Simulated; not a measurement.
# Magnetic state of CaMn2Bi2 from several starts, part 2 of 2

Wanted: the moments of CaMn2Bi2 and the energy of each order that was tried.

Plane-wave spin-polarised DFT; first run at PBEsol; each input names its own settings.

So far, largest site moment (μB): step 2 (order 1, typed as ferro ++) 4.09; step 3 (order 2, typed as antiferro +−) 4.08; step 4 (run 3 (antiferro q=(0,0,1/2) +−+−)) 4.08; step 5 (run 4 (antiferro q=(0,1/2,0) +−−+)) 4.07.

In doubt: warnings of the run leave room for a lower electronic state (steps 6, 7), so energies may not be the lowest and differences between runs may mislead.

**6. Start 5: antiferro q=(0,0,1/2) +−−+**

Level of this step: PBEsol; plane-wave spin-polarised DFT, collinear, default PAW files, self-consistent single point.

The cell is doubled to 10 atoms to hold this order.

Input file input.yaml:

```yaml
crystal:
  lattice:
    - [4.6263818529, 0.0, 0.0]
    - [-2.3131909265, 4.0065642123, 0.0]
    - [0.0, 0.0, 15.457584]
  atoms:
    - { symbol: Ca, position: [0.0, 0.0, 0.0] }
    - { symbol: Ca, position: [0.0, 0.0, 0.5] }
    - { symbol: Mn, position: [0.66666667, 0.33333333, 0.3103675], spin: 3.5 }
    - { symbol: Mn, position: [0.66666667, 0.33333333, 0.8103675], spin: -3.5 }
    - { symbol: Mn, position: [0.33333333, 0.66666667, 0.1896325], spin: -3.5 }
    - { symbol: Mn, position: [0.33333333, 0.66666667, 0.6896325], spin: 3.5 }
    - { symbol: Bi, position: [0.66666667, 0.33333333, 0.1244045] }
    - { symbol: Bi, position: [0.66666667, 0.33333333, 0.6244045] }
    - { symbol: Bi, position: [0.33333333, 0.66666667, 0.3755955] }
    - { symbol: Bi, position: [0.33333333, 0.66666667, 0.8755955] }
magnetization:
  spin_polarized: true
kpoints:
  mp_grid: { grid: [12, 12, 3] }
hamiltonian:
  xc: pbesol
scf:
  occupations: { method: fermi_dirac, width: 0.15 }
checkpoint:
  write: ground.run
  compress: false
  write_wavefunctions: false
  write_every: 100000
```

Started as:

```sh
dft run input.yaml --threads 4 --pin off --max-ram 15360MiB --backend cpu --events-out ev --progress --plain --runs-dir out
```

Numbers of over 12 decimals in the logs are rounded to 6 here.

The program printed:

```text
[...]
Crystal: 10 atoms, lattice volume = 286.520 Å³
Basis set: ecut = 420 eV, 5613 PW (Γ)
Bands: 95, of which v1, the nominal top of the filled ones, is band 70 counted from 1 (69 counted from 0)
Symmetry: 12 space group operations
[...]
k-points: 50 of 432
[...]
Starting moments: Σ|m| = 14 μB on 4 of 10 sites
[...]
Free energy (F): -68030.049535 eV
[...]
Internal energy: -68029.815352 eV  (E = F + TS)
E sigma→0 (E₀):  -68029.932443 eV
Entropy (-TS):   -0.234183 eV (-23.418 meV/atom)
Fermi energy:    9.051078 eV
[...]
[key lines of the parts left out:]
SCF converged after 13 iterations
Magnetization: 0.0000 μB (70.0000 up, 70.0000 down)
```

Run time: 34 s. Hardware: 4 threads of Arm Neoverse V2, shared host; peak memory 2 GiB.

The run ends antiferromagnetic, with moments up to 4.08 μB, 74.7 meV an atom below the first run in free energy.

**7. Order 6, typed as antiferro q=(0,1/2,0) +−+−**

The cell is doubled to 10 atoms to hold this order.

input.yaml, the sections that differ from step 6:

```yaml
crystal:
  lattice:
    - [4.6263818529, 0.0, 0.0]
    - [-4.626381853, 8.0131284246, 0.0]
    - [0.0, 0.0, 7.728792]
  atoms:
    - { symbol: Ca, position: [0.0, 0.0, 0.0] }
    - { symbol: Ca, position: [0.0, 0.5, 0.0] }
    - { symbol: Mn, position: [0.66666667, 0.166666665, 0.620735], spin: 3.5 }
    - { symbol: Mn, position: [0.66666667, 0.666666665, 0.620735], spin: -3.5 }
    - { symbol: Mn, position: [0.33333333, 0.333333335, 0.379265], spin: 3.5 }
    - { symbol: Mn, position: [0.33333333, 0.833333335, 0.379265], spin: -3.5 }
    - { symbol: Bi, position: [0.66666667, 0.166666665, 0.248809] }
    - { symbol: Bi, position: [0.66666667, 0.666666665, 0.248809] }
    - { symbol: Bi, position: [0.33333333, 0.333333335, 0.751191] }
    - { symbol: Bi, position: [0.33333333, 0.833333335, 0.751191] }
kpoints:
  mp_grid: { grid: [12, 6, 6] }
# magnetization, hamiltonian, scf, checkpoint: as in step 6
```

The program printed:

```text
[...]
Crystal: 10 atoms, lattice volume = 286.520 Å³
Basis set: ecut = 420 eV, 5585 PW (Γ)
Bands: 95, of which v1, the nominal top of the filled ones, is band 70 counted from 1 (69 counted from 0)
Symmetry: 4 space group operations
[...]
k-points: 134 of 432
[...]
Starting moments: Σ|m| = 14 μB on 4 of 10 sites
[...]
Free energy (F): -68029.718934 eV
[...]
Internal energy: -68029.444912 eV  (E = F + TS)
E sigma→0 (E₀):  -68029.581923 eV
Entropy (-TS):   -0.274022 eV (-27.402 meV/atom)
Fermi energy:    8.960735 eV
[...]
[key lines of the parts left out:]
SCF converged after 13 iterations
Magnetization: 0.0000 μB (70.0000 up, 70.0000 down)
```

Elapsed: 94 s, on 4 threads; peak memory 3.9 GiB; 6.1 min of CPU time.

The run ends antiferromagnetic, with moments up to 4.07 μB, 41.7 meV an atom below the first run in free energy.

**8. The states side by side**

Lowest of the starts tried; no proof of the ground state. Ranking, by row:

| typed order | final state | order kept | energy over the lowest (meV an atom) | energy (meV a magnetic atom) | largest moment (μB) | net moment (μB a cell) | atoms |
| --- | --- | --- | --- | --- | --- | --- | --- |
| antiferro +- | antiferromagnetic | yes | 0 | 0 | 4.077 | 0 | 5 |
| antiferro q=(0,0,1/2) +--+ | antiferromagnetic | yes | 2.597 | 6.494 | 4.082 | 0 | 10 |
| antiferro q=(0,1/2,0) +--+ | antiferromagnetic | yes | 14.34 | 35.86 | 4.067 | 0 | 10 |
| antiferro q=(0,1/2,0) +-+- | antiferromagnetic | yes | 35.66 | 89.14 | 4.073 | 0 | 10 |
| antiferro q=(0,0,1/2) +-+- | antiferromagnetic | yes | 73.17 | 182.9 | 4.081 | 0 | 10 |
| ferro ++ | ferromagnetic | yes | 77.34 | 193.4 | 4.095 | 8.85 | 5 |

**9. Do the couplings give these energies?**

Couplings from a run on the lowest state (constrained moments), the nearest shells, then any above a tenth of the largest J:

| pair | distance (Å) | mean J (meV) | range within the shell (meV) |
| --- | --- | --- | --- |
| Mn–Mn | 3.26 | -27.7 | 0 |
| Mn–Mn | 4.63 | -4.80 | 0 |
| Mn–Mn | 5.66 | -0.709 | 0 |
| Mn–Mn | 6.44 | -0.290 | 0 |
| Mn–Mn | 7.31 | 0.708 | 0 |
| Mn–Mn | 7.73 | -0.428 | 0 |
| Mn–Mn | 7.93 | -1.28 | 0 |
| Mn–Mn | 8.01 | 0.370 | 0 |

With E = −Σ J e·e over ordered pairs, summed pair by pair out to 11.79 Å, the orders cost (meV a magnetic atom):

| typed order | self-consistent | from the couplings |
| --- | --- | --- |
| antiferro +- | 0.0 | 0.0 |
| antiferro q=(0,0,1/2) +--+ | 6.5 | 6.5 |
| antiferro q=(0,1/2,0) +--+ | 35.9 | 27.7 |
| antiferro q=(0,1/2,0) +-+- | 89.1 | 69.8 |
| antiferro q=(0,0,1/2) +-+- | 182.9 | 156.4 |
| ferro ++ | 193.4 | 172.4 |

**10. What came out**

```yaml
lowest_state_found: antiferromagnetic (typed antiferro +−)
largest_site_moment_in_that_state: 4.08 μB
net_moment_a_cell_in_that_state: 0 μB
next_state: antiferromagnetic, 6.49 meV a magnetic atom higher
```

**Reading.** Of the runs that finished, the antiferromagnetic state from the start «antiferro +−» lies lowest, with moments up to 4.08 μB, 6.5 meV a magnetic atom below the next, another antiferromagnetic state. The moments on Mn change by no more than 1 % between the orders, so they keep their size. The couplings rank the orders as the self-consistent runs do; the largest miss is 26.5 meV, on an order at 183 meV. These are free energies at a smearing of 0.15 eV; extrapolated to zero width the step to the next state is 7.58 meV a magnetic atom.

What this leaves open: Only free energies at a smearing of 0.15 eV are compared; with states at the Fermi level the differences shift at zero width. Only 6 distinct end states were reached, which is no proof of the ground state: further patterns and wavevectors are not in the ranking. Computed site moments are spin alone, inside a sphere; measured ones hold the orbital part as well. The cell is a computed entry of a database, at its computed volume; whether it is the phase that this substance takes at low temperature was not checked, so the results belong to this structure alone.

Comparison with the measured values:

| quantity | measured | PBEsol |
| --- | --- | --- |
| moment (Mn) (μB) | 3.85 | 4.08 (+5.9 %) |

Measured values from arxiv:1606.03969 (2016).

**Verdict.** The moment is off by +5.9 %. No cell relaxation is part of this session.

[Logs and program files are shortened in this print: banners, set-up blocks, solver, clock and traceback lines can be left out without a mark of their own.]

[Logs are printed without paths, hosts, clocks, repeated set-up lines and the standing remarks that a program may print on its own settings, such as how far it seeks lower states.]

[Hosts, paths, dates, database ids (printed as entryN), source tags and the programs' standing remarks are cut or masked in the printed files.]

[Where a cell is said to come from a database of computed structures, the database is the Materials Project.]
